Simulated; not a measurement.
# One crystal, many levels of theory: LiBr (Fm-3m)

What gap does each level of theory give for LiBr (Fm-3m), and in what time?

Main program and level: unnamed code; density functionals, hybrids and G0W0, plane waves, PAW.

Report form: the programs' logs are mostly left out.

In doubt: masses and optical values from hybrid runs of this build are listed as unsure (steps 9, 10), which bears on the screening that GW takes from such a start.

## Step 1: The structure

It takes space group Fm-3m (No. 225, cubic). Conventional cell: a = 5.501 Å, b = 5.501 Å, c = 5.501 Å, α = 90.00°, β = 90.00°, γ = 90.00°. Nearest to Li lie 6 Br at 2.75 Å. Br has 6 Li at 2.75 Å nearest. Farther neighbours and most contacts between anions are not listed.

As a file:

```cif
data_structure
_symmetry_space_group_name_H-M 'P 1'
_symmetry_Int_Tables_number 1
_cell_length_a 3.8900
_cell_length_b 3.8900
_cell_length_c 3.8900
_cell_angle_alpha 60.000
_cell_angle_beta 60.000
_cell_angle_gamma 60.000
_cell_volume 41.62
loop_
_atom_site_label
_atom_site_type_symbol
_atom_site_fract_x
_atom_site_fract_y
_atom_site_fract_z
_atom_site_occupancy
Li1 Li 0.00000 0.00000 0.00000 1
Br2 Br 0.50000 0.50000 0.50000 1
```

The cell and positions come from the Crystallography Open Database and are kept as given unless a step says otherwise.

The logs state that the PAW files were generated under PBE.

## Step 2: LDA on the 8×8×8 mesh

This step: DFT, LDA, plane waves, PAW; PAW set soft_1.

The input, input.yaml:

```yaml
crystal:
  lattice:
    - [0.0, 2.75065, 2.75065]
    - [2.75065, 0.0, 2.75065]
    - [2.75065, 2.75065, 0.0]
  atoms:
    - { symbol: Li, position: [0.0, 0.0, 0.0] }
    - { symbol: Br, position: [0.5, 0.5, 0.5] }
kpoints:
  mp_grid: { grid: [8, 8, 8] }
  band_path:
    path:
      - [0.0, 0.0, 0.0]
      - [0.5, 0.0, 0.5]
      - [0.625, 0.25, 0.625]
      - [0.375, 0.375, 0.75]
      - [0.5, 0.5, 0.5]
      - [0.5, 0.25, 0.75]
      - [0.075, 0.075, 0.15]
    npoints: 1
hamiltonian:
  xc: lda
  pseudopotentials: { kind: paw, paw: { folder: soft_1 }, xc_functional: pbe }
scf:
  occupations: { method: fixed }
  n_extra_bands: 4
output:
  eigenvalues: true
```

The run is started by

```sh
$ dft run input.yaml --threads 24 --pin off --max-ram 82944MiB --backend cuda --events-out ev --progress --plain --runs-dir out --devices 1 --max-vram 78GiB
```

The job ended after 1.9 s (1 × NVIDIA GB200 (shared by 2 runs) with 24 threads of Arm Neoverse V2, shared host; peak memory 0.9 GiB; 1.8 s of CPU time).

This step gave:

```yaml
gap: 4.637 eV
valence_top_at: k = (0.075, 0.075, 0.150)
conduction_bottom_at: Γ
least_direct_gap: 4.644 eV
```

Over mesh and listed points the gap is 4.637 eV, from k = (0.075, 0.075, 0.150) to k = Γ. The least direct gap found is 4.644 eV, at k = Γ. On the 8×8×8 mesh alone the same run gives 4.644 eV, so that mesh misses an edge of LDA: 4.644 − 4.637 = +0.007 eV.

## Step 3: PBE on the 8×8×8 mesh

Levels along a band path and on the mesh show where this functional puts the band edges.

This step: DFT, PBE, plane waves, PAW; PAW set soft_1.

input.yaml, the sections that differ from step 2:

```yaml
kpoints:
  mp_grid: { grid: [8, 8, 8] }
  band_path:
    path:
      - [[0.0, 0.0, 0.0], [0.5, 0.0, 0.5], [0.625, 0.25, 0.625]]
      - [[0.375, 0.375, 0.75], [0.0, 0.0, 0.0], [0.5, 0.5, 0.5], [0.5, 0.25, 0.75], [0.5, 0.0, 0.5]]
    npoints: 10
hamiltonian:
  xc: pbe
  pseudopotentials: { kind: paw, paw: { folder: soft_1 } }
scf:
  occupations: { method: fermi_dirac, width: 0.02 }
  n_extra_bands: 4
# crystal, output: as in step 2
```

It took 2.1 s on 1 × NVIDIA GB200 (shared by 2 runs) with 24 threads; peak memory 0.99 GiB.

This step gave:

* filled bands: 5
* gap: 4.933 eV
* valence top at: k = (0.075, 0.075, 0.150)
* conduction bottom at: Γ
* least direct gap: 4.939 eV

Over mesh and path the gap is 4.933 eV, from k = (0.075, 0.075, 0.150) to k = Γ. The least direct gap found is 4.939 eV, at k = Γ. On the 8×8×8 mesh alone the same run gives 4.939 eV, so that mesh misses an edge of PBE: 4.939 − 4.933 = +0.006 eV. PBE against LDA: 4.933 − 4.637 = +0.296 eV, with the same mesh, files and cutoff, and both edges at the same k points.

## Step 4: PBE+SOC on the 8×8×8 mesh

This run has two-component orbitals with spin-orbit coupling.

This step: DFT, PBE with spin-orbit coupling, plane waves, PAW; PAW set soft_1.

input.yaml, the sections that differ from step 3:

```yaml
kpoints:
  mp_grid: { grid: [8, 8, 8] }
  band_path:
    path:
      - [0.0, 0.0, 0.0]
      - [0.5, 0.0, 0.5]
      - [0.625, 0.25, 0.625]
      - [0.375, 0.375, 0.75]
      - [0.5, 0.5, 0.5]
      - [0.5, 0.25, 0.75]
      - [0.075, 0.075, 0.15]
    npoints: 1
hamiltonian:
  xc: pbe
  pseudopotentials: { kind: paw_fr, paw: { folder: soft_1 } }
scf:
  occupations: { method: fixed }
  n_extra_bands: 8
magnetization:
  noncollinear: true
  spin_orbit: true
# crystal, output: as in step 3
```

The job ended after 2.8 s (1 × NVIDIA GB200 (shared by 2 runs) with 24 threads; peak memory 0.99 GiB; 10 s of CPU time).

This step gave:

| Item | Value |
| --- | --- |
| gap | 4.763 eV |
| valence top at | Γ |
| conduction bottom at | Γ |
| least direct gap | 4.763 eV |

Over mesh and listed points the gap is 4.763 eV, direct, at k = Γ. PBE+SOC against PBE: 4.763 − 4.933 = −0.170 eV. Mesh, set of files and cutoff are the same, but the valence top lies at another k point, so this need not be the shift of one pair of states. The spin-orbit run sees mesh and listed points alone, so its gap is an upper bound: the coupling can move an edge off these points, and the change over the zone, its sign included where it is small, is not known.

## Step 5: HSE06 on the 4×4×4 mesh

HSE06 mixes in a quarter of exact exchange at short range.

This step: DFT, HSE06, plane waves, PAW; PAW set soft_1.

input.yaml, the sections that differ from step 4:

```yaml
kpoints:
  mp_grid: { grid: [4, 4, 4] }
  band_path:
    path:
      - [0.0, 0.0, 0.0]
      - [0.5, 0.0, 0.5]
      - [0.625, 0.25, 0.625]
      - [0.375, 0.375, 0.75]
      - [0.5, 0.5, 0.5]
      - [0.5, 0.25, 0.75]
      - [0.075, 0.075, 0.15]
    npoints: 1
hamiltonian:
  xc: hse06
  pseudopotentials: { kind: paw, paw: { folder: soft_1 } }
scf:
  occupations: { method: fixed }
  n_extra_bands: 4
# crystal, output: as in step 4
# magnetization: removed
```

Elapsed: 4.2 s, on 1 × NVIDIA GB200 (shared by 2 runs) with 24 threads; peak memory 1.1 GiB; 8 s of CPU time.

Numbers from this step:

```
gap                     : 6.152 eV
valence top at          : k = (0.075, 0.075, 0.150)
conduction bottom at    : Γ
least direct gap        : 6.156 eV
exact-exchange fraction : 0.25
```

Over mesh and listed points the gap is 6.152 eV, from k = (0.075, 0.075, 0.150) to k = Γ. The least direct gap found is 6.156 eV, at k = Γ. On the 4×4×4 mesh alone the same run gives 6.156 eV, so that mesh misses an edge of HSE06: 6.156 − 6.152 = +0.004 eV. HSE06 against PBE: 6.152 − 4.933 = +1.219 eV. The runs also differ in mesh (8×8×8 and 4×4×4), so how much of this comes from the functional alone is not known.

## Step 6: PBE0 on the 4×4×4 mesh

PBE0 mixes in a quarter of exact exchange at all distances.

This step: DFT, PBE0, plane waves, PAW; PAW set soft_1.

input.yaml, as its differences from that of step 5:

```diff
@@ -21,3 +21,3 @@
 hamiltonian:
-  xc: hse06
+  xc: pbe0
   pseudopotentials: { kind: paw, paw: { folder: soft_1 } }
```

Wall time 3.1 s (1 × NVIDIA GB200 (shared by 2 runs) with 24 threads); peak memory 1.1 GiB; 6.6 s of CPU time.

This step gave:

- gap: 6.848 eV
- valence top at: k = (0.075, 0.075, 0.150)
- conduction bottom at: Γ
- least direct gap: 6.855 eV
- exact-exchange fraction: 0.25

Over mesh and listed points the gap is 6.848 eV, from k = (0.075, 0.075, 0.150) to k = Γ. The least direct gap found is 6.855 eV, at k = Γ. On the 4×4×4 mesh alone the same run gives 6.855 eV, so that mesh misses an edge of PBE0: 6.855 − 6.848 = +0.007 eV. PBE0 against HSE06: 6.848 − 6.152 = +0.696 eV, with the same mesh, files and cutoff, and both edges at the same k points.

## Step 7: DDH-PBE0 on the 4×4×4 mesh

The input asks for a share of exact exchange of one over the crystal's ε∞, which the program works out first.

This step: DFT, dielectric-dependent PBE0 (fraction 1/eps_inf of PBE), plane waves, PAW; PAW set soft_1.

input.yaml, as its differences from that of step 6:

```diff
@@ -8,2 +8,3 @@
     - { symbol: Br, position: [0.5, 0.5, 0.5] }
+  host: atoms
 kpoints:
@@ -21,3 +22,6 @@
 hamiltonian:
-  xc: pbe0
+  xc:
+    exchange: pbe
+    correlation: pbe
+    exx: { coeff: inverse_dielectric }
   pseudopotentials: { kind: paw, paw: { folder: soft_1 } }
```

Run time: 4.7 s. Hardware: 1 × NVIDIA GB200 (shared by 2 runs) with 24 threads; peak memory 1.2 GiB; 13 s of CPU time.

This step gave:

* gap: 7.178 eV
* valence top at: k = (0.075, 0.075, 0.150)
* conduction bottom at: Γ
* least direct gap: 7.184 eV
* exact-exchange fraction: 0.2922

Over mesh and listed points the gap is 7.178 eV, from k = (0.075, 0.075, 0.150) to k = Γ. The least direct gap found is 7.184 eV, at k = Γ. On the 4×4×4 mesh alone the same run gives 7.184 eV, so that mesh misses an edge of DDH-PBE0: 7.184 − 7.178 = +0.006 eV. DDH-PBE0 against PBE0: 7.178 − 6.848 = +0.330 eV, with the same mesh, files and cutoff, and both edges at the same k points.

## Step 8: G0W0@PBE, 6×6×6 mesh, 267 empty bands, screening to 200 eV, PAW set soft_1 files

G0W0 replaces the xc potential by a self-energy built once from the orbitals of the start. Levels are corrected in the window of bands that the input names, at points of the mesh.

This step: G0W0 on PBE, plane waves, PAW; PAW set soft_1.

The input, input.yaml:

```yaml
crystal:
  lattice:
    - [0.0, 2.75065, 2.75065]
    - [2.75065, 0.0, 2.75065]
    - [2.75065, 2.75065, 0.0]
  atoms:
    - { symbol: Li, position: [0.0, 0.0, 0.0] }
    - { symbol: Br, position: [0.5, 0.5, 0.5] }
kpoints:
  mp_grid: { grid: [6, 6, 6] }
hamiltonian:
  xc: pbe
  pseudopotentials: { kind: paw, paw: { folder: soft_1 } }
scf:
  occupations: { method: fixed }
gw:
  n_empty_bands: 267
  ecut_chi: 200.0
  qp_bands: [v2, c2]
  qp_kpoints: band_edges
  screening: { model: contour_deformation }
```

Run time: 7.9 s. Hardware: 1 × NVIDIA GB200 (shared by 2 runs) with 24 threads; peak memory 1.2 GiB.

Numbers from this step:

| Item | Value |
| --- | --- |
| bands summed | 272 |
| RPA ε∞ on this mesh (eigenvalues) | 3.163, 3.163, 3.163 |
| plane waves in the screening matrix | 283 |
| G0W0 gap over the corrected points | 7.200 eV |
| k of the valence top | 0, 0, 0 |
| k of the conduction bottom | 0, 0, 0 |
| starting gap on the mesh | 4.939 eV |
| Z at the valence top | 0.7996 |
| Z at the conduction bottom | 0.8380 |
| least direct G0W0 gap over the corrected points | 7.200 eV |

Over 12 of 16 irreducible mesh points the G0W0 gap is 7.200 eV, direct, at k = Γ. The PBE gap of this run on the mesh is 4.939 eV. The two states that bound the G0W0 gap lie that far apart at the start, so the correction of the gap is 7.200 − 4.939 = +2.261 eV.

## Step 9: G0W0@HSE06, 6×6×6 mesh, 124 empty bands, screening to 120 eV, PAW set soft_1 files

This step: G0W0 on HSE06, plane waves, PAW; PAW set soft_1.

input.yaml, as its differences from that of step 8:

```diff
@@ -11,3 +11,3 @@
 hamiltonian:
-  xc: pbe
+  xc: hse06
   pseudopotentials: { kind: paw, paw: { folder: soft_1 } }
@@ -16,4 +16,4 @@
 gw:
-  n_empty_bands: 267
-  ecut_chi: 200.0
+  n_empty_bands: 124
+  ecut_chi: 120
   qp_bands: [v2, c2]
```

Wall time 9.9 s (1 × NVIDIA GB200 (shared by 2 runs) with 24 threads); peak memory 1.2 GiB.

This step gave:

- bands summed: 129
- RPA ε∞ on this mesh (eigenvalues): 2.800, 2.800, 2.800
- plane waves in the screening matrix: 137
- G0W0 gap over the corrected points: 7.622 eV
- k of the valence top: 0, 0, 0
- k of the conduction bottom: 0, 0, 0
- starting gap on the mesh: 6.152 eV
- Z at the valence top: 0.8253
- Z at the conduction bottom: 0.8576
- least direct G0W0 gap over the corrected points: 7.622 eV

Over 12 of 16 irreducible mesh points the G0W0 gap is 7.622 eV, direct, at k = Γ. The HSE06 gap of this run on the mesh is 6.152 eV. The two states that bound the G0W0 gap lie that far apart at the start, so the correction of the gap is 7.622 − 6.152 = +1.470 eV. G0W0@HSE06 against G0W0@PBE with 129 bands (a further run, in the table below): 7.622 − 7.069 = +0.553 eV, with the same mesh, files and cutoffs, and both edges at the same k points.

## Step 10: G0W0@PBE0, 6×6×6 mesh, 124 empty bands, screening to 120 eV, PAW set soft_1 files

This step: G0W0 on PBE0, plane waves, PAW; PAW set soft_1.

input.yaml, as its differences from that of step 9:

```diff
@@ -11,3 +11,3 @@
 hamiltonian:
-  xc: hse06
+  xc: pbe0
   pseudopotentials: { kind: paw, paw: { folder: soft_1 } }
```

Wall time 8 s (1 × NVIDIA GB200 (shared by 2 runs) with 24 threads); peak memory 1.3 GiB.

This step gave:

```yaml
bands_summed: 129
rpa_eps_infinity_on_this_mesh_eigenvalues: 2.688, 2.688, 2.688
plane_waves_in_the_screening_matrix: 137
g0w0_gap_over_the_corrected_points: 7.826 eV
k_of_the_valence_top: 0, 0, 0
k_of_the_conduction_bottom: 0, 0, 0
starting_gap_on_the_mesh: 6.842 eV
z_at_the_valence_top: 0.8351
z_at_the_conduction_bottom: 0.8655
least_direct_g0w0_gap_over_the_corrected_points: 7.826 eV
```

Over 12 of 16 irreducible mesh points the G0W0 gap is 7.826 eV, direct, at k = Γ. The PBE0 gap of this run on the mesh is 6.842 eV. The two states that bound the G0W0 gap lie that far apart at the start, so the correction of the gap is 7.826 − 6.842 = +0.984 eV. G0W0@PBE0 against G0W0@HSE06 with 129 bands: 7.826 − 7.622 = +0.204 eV, with the same mesh, files and cutoffs, and both edges at the same k points.

## Step 11: The ladder

Each gap is the least one over the points named; times are wall times on shared hosts, not benchmarks. A G0W0 time includes the run's own self-consistent start. Runs with listed points see these and the mesh alone, so an edge that moves elsewhere is missed. Rows marked * are further runs, not shown as steps, whose inputs differ from the G0W0 step on the same start in the columns given; solver thresholds can differ too.

| level | mesh | files, cutoff | bands summed, screening | points | gap (eV) | valence top | conduction bottom | least direct gap (eV) | time |
| --- | --- | --- | --- | --- | --- | --- | --- | --- | --- |
| LDA | 8×8×8 | soft_1 PAW, 420 eV | - | mesh and listed points | 4.637 | (0.075, 0.075, 0.150) | Γ | 4.644 | 1.9 s |
| PBE | 8×8×8 | soft_1 PAW, 420 eV | - | mesh and path | 4.933 | (0.075, 0.075, 0.150) | Γ | 4.939 | 2.1 s |
| PBE+SOC | 8×8×8 | soft_1 PAW, 420 eV | - | mesh and listed points | 4.763 | Γ | Γ | 4.763 | 2.8 s |
| HSE06 | 4×4×4 | soft_1 PAW, 420 eV | - | mesh and listed points | 6.152 | (0.075, 0.075, 0.150) | Γ | 6.156 | 4.2 s |
| PBE0 | 4×4×4 | soft_1 PAW, 420 eV | - | mesh and listed points | 6.848 | (0.075, 0.075, 0.150) | Γ | 6.855 | 3.1 s |
| DDH-PBE0 | 4×4×4 | soft_1 PAW, 420 eV | - | mesh and listed points | 7.178 | (0.075, 0.075, 0.150) | Γ | 7.184 | 4.7 s |
| G0W0@PBE* | 6×6×6 | soft_1 PAW, 420 eV | 48, 60 eV | 12 of 16 irreducible mesh points | 6.814 | Γ | Γ | 6.814 | 3.1 s |
| G0W0@PBE* | 6×6×6 | soft_1 PAW, 420 eV | 129, 120 eV | 12 of 16 irreducible mesh points | 7.069 | Γ | Γ | 7.069 | 3.7 s |
| G0W0@PBE | 6×6×6 | soft_1 PAW, 420 eV | 272, 200 eV | 12 of 16 irreducible mesh points | 7.200 | Γ | Γ | 7.200 | 7.9 s |
| G0W0@PBE* | 4×4×4 | soft_1 PAW, 420 eV | 129, 120 eV | 7 of 8 irreducible mesh points | 7.063 | Γ | Γ | 7.063 | 1.9 s |
| G0W0@HSE06 | 6×6×6 | soft_1 PAW, 420 eV | 129, 120 eV | 12 of 16 irreducible mesh points | 7.622 | Γ | Γ | 7.622 | 9.9 s |
| G0W0@PBE0 | 6×6×6 | soft_1 PAW, 420 eV | 129, 120 eV | 12 of 16 irreducible mesh points | 7.826 | Γ | Γ | 7.826 | 8 s |

## Step 12: Outcome

| Item | Value |
| --- | --- |
| LDA, over mesh and listed points | 4.637 eV |
| PBE, over mesh and path | 4.933 eV |
| PBE+SOC, over mesh and listed points | 4.763 eV |
| HSE06, over mesh and listed points | 6.152 eV |
| PBE0, over mesh and listed points | 6.848 eV |
| DDH-PBE0, over mesh and listed points | 7.178 eV |
| G0W0@PBE (272 bands, 6×6×6), over 12 of 16 irreducible mesh points | 7.200 eV |
| G0W0@HSE06, over 12 of 16 irreducible mesh points | 7.622 eV |
| G0W0@PBE0, over 12 of 16 irreducible mesh points | 7.826 eV |
| known limits | finite bands, screening cutoff and k mesh; no spin-orbit coupling in G0W0 |

**Reading.** The rows run from 4.637 eV (LDA) to 7.826 eV (G0W0@PBE0). They differ in mesh, bands and screening cutoff of G0W0 and the points over which the gap was sought as well as in level, so only pairs that share these are like for like. PBE against LDA: 4.933 − 4.637 = +0.296 eV, with the same mesh, files and cutoff, and both edges at the same k points. PBE0 against HSE06: 6.848 − 6.152 = +0.696 eV, with the same mesh, files and cutoff, and both edges at the same k points. DDH-PBE0 against PBE0: 7.178 − 6.848 = +0.330 eV, with the same mesh, files and cutoff, and both edges at the same k points. G0W0@HSE06 against G0W0@PBE with 129 bands: 7.622 − 7.069 = +0.553 eV, with the same mesh, files and cutoffs, and both edges at the same k points. G0W0@PBE0 against G0W0@HSE06 with 129 bands: 7.826 − 7.622 = +0.204 eV, with the same mesh, files and cutoffs, and both edges at the same k points. The dielectric-dependent hybrid took 0.292 of exact exchange, against 0.25 in PBE0. G0W0@PBE (272 bands, 6×6×6) moves the gap of its own start on the mesh by 7.200 − 4.939 = +2.261 eV, between the same two levels. Over mesh and path, PBE puts the valence top at k = (0.075, 0.075, 0.150), where no G0W0 correction was computed. The G0W0 gap over the whole zone is therefore not known from this run; at its settings it can only be equal to or under the 7.200 eV found, and no correction is carried over from another point. For the start itself the gap is 4.933 eV over mesh and path and 4.939 eV on the mesh of the G0W0 run, in runs that differ in mesh (8×8×8 and 6×6×6). G0W0@HSE06 moves the gap of its own start on the mesh by 7.622 − 6.152 = +1.470 eV, between the same two levels. Over mesh and listed points, HSE06 puts the valence top at k = (0.075, 0.075, 0.150), which is no corrected point. The start's gap on the mesh of the G0W0 run, 6.152 eV, is no wider than the 6.152 eV found there (the runs differ in mesh (4×4×4 and 6×6×6)), so it is not shown that this mesh misses an edge. Levels at other points were not corrected, so a lower G0W0 gap elsewhere in the zone is not ruled out. G0W0@PBE0 moves the gap of its own start on the mesh by 7.826 − 6.842 = +0.984 eV, between the same two levels. Over mesh and listed points, PBE0 puts the valence top at k = (0.075, 0.075, 0.150), which is no corrected point. The start's gap on the mesh of the G0W0 run, 6.842 eV, is no wider than the 6.848 eV found there (the runs differ in mesh (4×4×4 and 6×6×6)), so it is not shown that this mesh misses an edge. Levels at other points were not corrected, so a lower G0W0 gap elsewhere in the zone is not ruled out. What spin-orbit coupling does to the G0W0 levels was not computed, so no sum with the G0W0 gap is formed. For G0W0@PBE: from 48 bands and 60 eV to 272 bands and 200 eV the gap moves by 7.200 − 6.814 = +0.386 eV (rung by rung 6.814, 7.069, 7.200 eV); bands and screening cutoff rise together, so their parts are not told apart. A line in one over the bands through the two highest rungs gives 7.200 + (7.200 − 7.069) × 129 / (272 − 129) = 7.318 eV, and through the pair below 7.069 + (7.069 − 6.814) × 48 / (129 − 48) = 7.220 eV. The two differ by 0.098 eV, not under the 0.030 eV asked, so the law does not hold well over these rungs and the limit is not known. The other G0W0 rows are shown at one basis each (129 bands), so their distance from the limit is not known here. With the 4×4×4 mesh in place of the 6×6×6 mesh and all else as in the G0W0@PBE row with 129 bands, the gap differs by 7.063 − 7.069 = −0.006 eV, and that of the start by 4.936 − 4.939 = −0.003 eV. The G0W0 runs are scalar-relativistic. G0W0@PBE runs of this series with other atomic data on the same mesh, not shown as steps, give 7.079 eV (hard PAW, 780 eV, 134 bands, screening to 120 eV; the table's row with the same empty bands and screening cutoff has 7.069 eV); where bands and cutoffs differ too, the part of the files is not isolated.

[Paths, hosts, dates, memory and timing lines, banners, echoed tables and standing remarks are left out of the program output.]

[Logs are printed without paths, hosts, clocks, repeated set-up lines and the standing remarks that a program may print on its own settings, such as how far it seeks lower states.]

[Runs of the session that timed out or met a known fault of the program may be left out.]

[Cells called generated may have been cut or substituted from an entry of the Crystallography Open Database or the Materials Project.]

[Hosts, paths, dates, database ids (printed as entryN), source tags and the programs' standing remarks are cut or masked in the printed files.]

[Where an RPA ε∞ is given, it is that of the G0W0 mesh and is not shown converged in it. Names of k-points follow the symmetry that the program found, which can be lower than the space group named. Band edges on a path are those of the sampled points; other points can move an edge, and change direct to indirect where valleys lie close.]

[Hybrid gaps are those of their k-mesh and are not shown converged in it.]
